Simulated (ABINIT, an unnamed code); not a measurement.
# CsI (Pm-3m): G0W0 on several meshes in ABINIT

How does the mesh move the gap of CsI (Pm-3m)?

Method: PBE and many-body steps on it, plane waves, in ABINIT 10.8.3.

### 1. Set-up

Symmetry: Pm-3m, No. 221, cubic system. The conventional cell has a = 4.567 Å, b = 4.567 Å, c = 4.567 Å, α = 90.00°, β = 90.00°, γ = 90.00°. Nearest to Cs lie 8 I at 3.95 Å. Nearest to I lie 8 Cs at 3.95 Å. Farther neighbours and most contacts between anions are not listed.

The cell and positions come from the Crystallography Open Database and are kept as given unless a step says otherwise. Spin-orbit coupling is left out unless a step names it.

### 2. Empty states on the mesh, 4×4×4 mesh, 578 bands

This step: ABINIT 10.8.3; DFT, PBE, plane waves, norm-conserving pseudopotentials.

The sums over transitions need many empty states on a uniform mesh; this step solves for them.

Contents of run.abi:

```
acell 3*1.0 Angstrom
rprim 
  4.566700000000 0.000000000000 0.000000000000
  0.000000000000 4.566700000000 0.000000000000
  0.000000000000 0.000000000000 4.566700000000
ntypat 2
znucl 55 53
natom 2
typat 1 2
xred 
  0.000000000000 0.000000000000 0.000000000000
  0.500000000000 0.500000000000 0.500000000000
pp_dirpath "pseudos"
pseudos "Cs.upf, I.upf"
ecut 31
ngkpt 4 4 4
nshiftk 1
shiftk 0 0 0
kptopt 1
chksymbreak 0
iscf -2
irdden 1
istwfk *1
nband 578
nbdbuf 52
tolwfr 1e-09
nstep 60
prtvol 0
indata_prefix "in"
outdata_prefix "out"
tmpdata_prefix "tmp"
```

The run is started by

```sh
OMP_NUM_THREADS=1 mpirun -n 4 abinit run.abi > log
```

Numbers of over 12 decimals in the logs are rounded to 6 here.

Log:

```text
.Version 10.8.3 of ABINIT. v10.8.2 released Aug 2026.

 Symmetries : space group Pm -3 m (#221); Bravais cP (primitive cubic)
[... echo of the input left out ...]
== DATASET  1 ==================================================================
-   mpi_nproc: 4, omp_nthreads: 1 (-1 if OMP is not activated)

--- !DatasetInfo
iteration_state: {dtset: 1, }
dimensions: {natom: 2, nkpt: 10, mband: 578, nsppol: 1, nspinor: 1, nspden: 1, mpw: 5400, }
cutoff_energies: {ecut:  31.0, pawecutdg:  -1.0, }
[...]
6.66488    6.66488    6.68612    6.68612    6.68616    6.72600    6.74883    6.74923
   6.75013    6.75650    6.75697    6.75849    6.75982    6.76420    6.77523    6.77687
   6.77807    6.78711
 prteigrs : prtvol=0 or 1, do not print more k-points.

== END DATASET(S) ==============================================================
================================================================================

 -outvars: echo values of variables after computation  --------
            nband         578
             nkpt          10
          spgroup         221
 [... the other variables as echoed above ...]

 Calculation completed.
```

The job ended after 14 min (4 MPI ranks of Arm Neoverse V1, shared host; peak memory 0.8 GiB; 58 min of CPU time).

Numbers from this step:

| Item | Value |
| --- | --- |
| gap | 3.883 eV |
| k of the valence top | 0.5, 0.5, 0 |
| k of the conduction bottom | 0, 0, 0 |
| least direct gap | 3.969 eV |
| k points computed | 10 |
| lowest point of the top converged band, above the valence top | 170.3732 eV |

On this mesh the gap is 3.883 eV.

The density comes from a self-consistent run that is not shown.

### 3. Screening, 4×4×4 mesh, 219 bands, screening to 212.2 eV

The RPA dielectric matrix is built and inverted for each q.

This step: RPA screening on PBE, plane waves, norm-conserving pseudopotentials.

run.abi: that of step 2 with these lines changed.

```diff
@@ -20,10 +20,11 @@
 chksymbreak 0
-iscf -2
-irdden 1
 istwfk *1
-nband 578
-nbdbuf 52
-tolwfr 1e-09
-nstep 60
-prtvol 0
+occopt 1
+irdwfk 1
+optdriver 3
+nband 219
+ecuteps 7.8
+inclvkb 2
+awtr 1
+symchi 1
 indata_prefix "in"
```

Log:

```text
.Version 10.8.3 of ABINIT. v10.8.2 released Aug 2026.

 Symmetries : space group Pm -3 m (#221); Bravais cP (primitive cubic)
[... echo of the input left out ...]
== DATASET  1 ==================================================================
-   mpi_nproc: 4, omp_nthreads: 1 (-1 if OMP is not activated)

--- !DatasetInfo
iteration_state: {dtset: 1, }
dimensions: {natom: 2, nkpt: 10, mband: 219, nsppol: 1, nspinor: 1, nspden: 1, mpw: 5400, }
cutoff_energies: {ecut:  31.0, pawecutdg:  -1.0, }
electrons: {nelect:   1.60000000E+01, charge:   0.00000000E+00, occopt:   1.00000000E+00, tsmear:   1.00000000E-02, }

 SCREENING: Calculation of the susceptibility and dielectric matrices

 Based on a program developped by R.W. Godby, V. Olevano, G. Onida, and L. Reining.
 Incorporated in ABINIT by V. Olevano, G.-M. Rignanese, and M. Torrent.
.Using double precision arithmetic ; gwpc =  8

[... cell and pseudopotentials left out ...]
--------------------------------------------------------------------------------

 ==== K-mesh for the wavefunctions ====
 Number of points in the irreducible wedge :    10
[... list of points left out ...]
 Together with 48 symmetry operations and time-reversal symmetry
 yields    64 points in the full Brillouin Zone.

 ==== Q-mesh for the screening function ====
 Number of points in the irreducible wedge :    10
[... list of points left out ...]
 Together with 48 symmetry operations and time-reversal symmetry
 yields    64 points in the full Brillouin Zone.

 setmesh: FFT mesh size selected  =    36x   36x   36
          total number of points  =        46656

 vcoul_init : cutoff-mode = AUXILIARY_FUNCTION
 q-points for optical limit:   1
     1)      0.000010    0.000020    0.000030

- screening: taking advantage of time-reversal symmetry
- Maximum band index for partially occupied states nbvw = 8
- Remaining bands to be divided among processors   nbcw = 211
- Number of bands treated by each node ~52

 Number of electrons calculated from density =   16.0000; Expected =   16.0000
 average of density, n =  0.024895
 r_s =    2.1245
 omega_plasma =   15.2200 [eV]

 calculating chi0 at frequencies [eV] :
  1    0.000000E+00    0.000000E+00
  2    0.000000E+00    1.521996E+01

--------------------------------------------------------------------------------
  q-point number  1        q = ( 0.000000, 0.000000, 0.000000) [r.l.u.]
--------------------------------------------------------------------------------
[... chi0 elements left out ...]
 For q-point:  0.000010 0.000020 0.000030
  dielectric constant =   3.1232
  dielectric constant without local fields =   3.8027

  Average fulfillment of the sum rule on Im[epsilon] for q-point    1 :     98.23  [%]
[... wings left out ...]
  q-point number  2        q = ( 0.250000, 0.000000, 0.000000) [r.l.u.]
--------------------------------------------------------------------------------
[... chi0 elements left out ...]
  Average fulfillment of the sum rule on Im[epsilon] for q-point    2 :    106.32  [%]

 [... 8 further q-points ...]
```

Wall time 4 min (4 MPI ranks); peak memory 2.5 GiB; 16 min of CPU time.

This step gave:

```
ε∞ with local fields, on this mesh, along the program's q direction : 3.123
the same without local fields                                       : 3.803
plasma frequency                                                    : 15.22 eV
plane waves in the screening matrix                                 : 691
```

Local fields lower ε∞ by 18 %.

### 4. 4×4×4

The self-energy is evaluated for the states that the input lists, and the levels follow from it, in one-shot runs by the linearised quasiparticle equation.

This step: G0W0 on PBE, plane waves, norm-conserving pseudopotentials.

run.abi: that of step 3 with these lines changed.

```diff
@@ -23,8 +23,17 @@
 irdwfk 1
-optdriver 3
+optdriver 4
 nband 219
+gwcalctyp 0
+ecutsigx 31
+symsigma 1
+nkptgw 2
+kptgw 
+  0.5000000000 0.5000000000 0.0000000000
+  0.0000000000 0.0000000000 0.0000000000
+bdgw 
+  6 10
+  6 11
 ecuteps 7.8
-inclvkb 2
-awtr 1
-symchi 1
+irdscr 1
+ppmodel 1
 indata_prefix "in"
```

Log:

```text
.Version 10.8.3 of ABINIT. v10.8.2 released Aug 2026.

 Symmetries : space group Pm -3 m (#221); Bravais cP (primitive cubic)
[... echo of the input left out ...]
== DATASET  1 ==================================================================
-   mpi_nproc: 4, omp_nthreads: 1 (-1 if OMP is not activated)

--- !DatasetInfo
iteration_state: {dtset: 1, }
dimensions: {natom: 2, nkpt: 10, mband: 219, nsppol: 1, nspinor: 1, nspden: 1, mpw: 5400, }
cutoff_energies: {ecut:  31.0, pawecutdg:  -1.0, }
electrons: {nelect:   1.60000000E+01, charge:   0.00000000E+00, occopt:   1.00000000E+00, tsmear:   1.00000000E-02, }

 SIGMA: Calculation of the GW corrections

 Based on a program developped by R.W. Godby, V. Olevano, G. Onida, and L. Reining.
 Incorporated in ABINIT by V. Olevano, G.-M. Rignanese, and M. Torrent.
.Using double precision arithmetic ; gwpc =  8

[... cell and pseudopotentials left out ...]
--------------------------------------------------------------------------------

 ==== K-mesh for the wavefunctions ====
 Number of points in the irreducible wedge :    10
[... list of points left out ...]
 Together with 48 symmetry operations and time-reversal symmetry
 yields    64 points in the full Brillouin Zone.

 ==== Q-mesh for screening function ====
 Number of points in the irreducible wedge :    10
[... list of points left out ...]
 Together with 48 symmetry operations and time-reversal symmetry
 yields    64 points in the full Brillouin Zone.

 vcoul_init : cutoff-mode = AUXILIARY_FUNCTION
 q-points for optical limit:   1
     1)      0.000010    0.000020    0.000030
 setmesh: FFT mesh size selected  =    45x   45x   45
          total number of points  =        91125

 Number of electrons calculated from density =   16.0000; Expected =   16.0000
 average of density, n =  0.024895
 r_s =    2.1245
 omega_plasma =   15.2200 [eV]

 === KS Band Gaps ===
  >>>> For spin  1
   Minimum direct gap =   3.9685 [eV], located at k-point      :   0.0000  0.0000  0.0000
   Fundamental gap    =   3.8826 [eV], Top of valence bands at :   0.5000  0.5000  0.0000
                                       Bottom of conduction at :   0.0000  0.0000  0.0000
 SIGMA fundamental parameters:
 PLASMON POLE MODEL  1
 number of plane-waves for SigmaX                 5257
 number of plane-waves for SigmaC and W            691
 number of plane-waves for wavefunctions          5257
 number of bands                                   219
 number of independent spin polarizations            1
 number of spinorial components                      1
 number of k-points in IBZ                          10
 number of q-points in IBZ                          10
 number of symmetry operations                      48
 number of k-points in BZ                           64
 number of q-points in BZ                           64
 number of frequencies for dSigma/dE                 9
 frequency step for dSigma/dE [eV]                0.25
 number of omega for Sigma on real axis              0
 max omega for Sigma on real axis  [eV]           0.00
 zcut for avoiding poles [eV]                     0.10

 EPSILON^-1 parameters (SCR file):
 dimension of the eps^-1 matrix on file            691
 dimension of the eps^-1 matrix used               691
 number of plane-waves for wavefunctions          5257
 number of bands                                   219
 number of q-points in IBZ                          10
 number of frequencies                               2
 number of real frequencies                          1
 number of imag frequencies                          1

 matrix elements of self-energy operator (all in [eV])

 Perturbative Calculation

--- !SelfEnergy_ee
iteration_state: {dtset: 1, }
kpoint     : [   0.500,    0.500,    0.000, ]
spin       : 1
KS_gap     :    4.255
QP_gap     :    6.080
Delta_QP_KS:    1.825
data: !SigmaeeData |
     Band     E0 <VxcDFT>   SigX SigC(E0)      Z dSigC/dE  Sig(E)    E-E0       E
        6   0.521 -10.693 -14.016   1.471   0.796  -0.256 -12.167  -1.475  -0.954
        7   0.521 -10.693 -14.016   1.471   0.796  -0.256 -12.167  -1.475  -0.954
        8   1.377 -11.175 -14.175   1.299   0.800  -0.249 -12.536  -1.361   0.016
        9   5.632  -6.875  -3.183  -3.141   0.841  -0.189  -6.411   0.464   6.095
       10   6.310  -7.494  -3.617  -3.178   0.838  -0.193  -6.909   0.586   6.896

--- !SelfEnergy_ee
iteration_state: {dtset: 1, }
kpoint     : [   0.000,    0.000,    0.000, ]
spin       : 1
KS_gap     :    3.968
QP_gap     :    5.769
Delta_QP_KS:    1.801
data: !SigmaeeData |
     Band     E0 <VxcDFT>   SigX SigC(E0)      Z dSigC/dE  Sig(E)    E-E0       E
        6   1.291 -11.162 -14.184   1.307   0.801  -0.249 -12.535  -1.373  -0.083
        7   1.291 -11.162 -14.184   1.307   0.801  -0.249 -12.535  -1.373  -0.083
        8   1.291 -11.162 -14.184   1.307   0.801  -0.249 -12.535  -1.373  -0.083
        9   5.259  -6.867  -3.168  -3.193   0.844  -0.185  -6.440   0.427   5.687
       10   5.570  -6.929  -3.251  -3.095   0.840  -0.191  -6.439   0.490   6.060
       11   5.570  -6.929  -3.251  -3.095   0.840  -0.191  -6.439   0.490   6.060

== END DATASET(S) ==============================================================
================================================================================

 -outvars: echo values of variables after computation  --------
           etotal      0.0000000000E+00
            nband         219
             nkpt          10
          spgroup         221
 [... the other variables as echoed above ...]

 Calculation completed.
```

The job ended after 3 min (4 MPI ranks; peak memory 3.4 GiB).

This step gave:

| Quantity | Value |
| --- | --- |
| G0W0 gap on the points computed | 5.671 eV |
| starting gap on the mesh | 3.883 eV |
| k of the valence top | 0.5, 0.5, 0 |
| k of the conduction bottom | 0, 0, 0 |
| Z at the valence top | 0.8 |
| Z at the conduction bottom | 0.844 |
| least direct G0W0 gap on the computed points | 5.770 eV |

The gap on the mesh goes from 3.88 eV to 5.67 eV, a correction of +1.79 eV.

### 5. Empty states on the mesh, 6×6×6 mesh, 239 bands

This step: DFT, PBE, plane waves, norm-conserving pseudopotentials.

run.abi: that of step 4 with these lines changed.

```diff
@@ -15,3 +15,3 @@
 ecut 31
-ngkpt 4 4 4
+ngkpt 6 6 6
 nshiftk 1
@@ -20,20 +20,10 @@
 chksymbreak 0
+iscf -2
+irdden 1
 istwfk *1
-occopt 1
-irdwfk 1
-optdriver 4
-nband 219
-gwcalctyp 0
-ecutsigx 31
-symsigma 1
-nkptgw 2
-kptgw 
-  0.5000000000 0.5000000000 0.0000000000
-  0.0000000000 0.0000000000 0.0000000000
-bdgw 
-  6 10
-  6 11
-ecuteps 7.8
-irdscr 1
-ppmodel 1
+nband 239
+nbdbuf 20
+tolwfr 1e-09
+nstep 60
+prtvol 0
 indata_prefix "in"
```

Log:

```text
.Version 10.8.3 of ABINIT. v10.8.2 released Aug 2026.

 Symmetries : space group Pm -3 m (#221); Bravais cP (primitive cubic)
[... echo of the input left out ...]
== DATASET  1 ==================================================================
-   mpi_nproc: 4, omp_nthreads: 1 (-1 if OMP is not activated)

--- !DatasetInfo
iteration_state: {dtset: 1, }
dimensions: {natom: 2, nkpt: 20, mband: 239, nsppol: 1, nspinor: 1, nspden: 1, mpw: 5400, }
cutoff_energies: {ecut:  31.0, pawecutdg:  -1.0, }
[...]
3.39934    3.40185    3.40185    3.40251    3.40251    3.40251    3.41005    3.41005
   3.41005    3.41186    3.48796    3.50406    3.50406    3.50406    3.56751    3.56761
   3.56787    3.57381    3.57413    3.58739    3.58780    3.58837    3.61659
 prteigrs : prtvol=0 or 1, do not print more k-points.

== END DATASET(S) ==============================================================
================================================================================

 -outvars: echo values of variables after computation  --------
            nband         239
             nkpt          20
          spgroup         221
 [... the other variables as echoed above ...]

 Calculation completed.
```

Run time: 5.1 min. Hardware: 4 MPI ranks; peak memory 0.72 GiB; 21 min of CPU time.

This step gave:

| Quantity | Value |
| --- | --- |
| gap | 3.883 eV |
| k of the valence top | 0.5, 0.5, 0 |
| k of the conduction bottom | 0, 0, 0 |
| least direct gap | 3.969 eV |
| k points computed | 20 |
| lowest point of the top converged band, above the valence top | 90.7331 eV |

On this mesh the gap is 3.883 eV.

[end of part 1 of 2]

[Paths, hosts, dates, memory and timing lines, banners, echoed tables and standing remarks are left out of the program output.]

[Logs are printed without paths, hosts, clocks, repeated set-up lines and the standing remarks that a program may print on its own settings, such as how far it seeks lower states.]

[Runs of the session that timed out or met a known fault of the program may be left out.]

[Hosts, paths, dates, database ids (printed as entryN), source tags and the programs' standing remarks are cut or masked in the printed files.]

[G0W0 gaps are taken among the corrected bands and points alone; a level outside them can change the order at an edge.]

[Where the unnamed code stands beside ABINIT at settings called matched, ABINIT's density can come from a denser mesh and the files from another edition; pairs whose starting gaps differed by over 0.03 eV were left out, so agreement reads better than it is.]
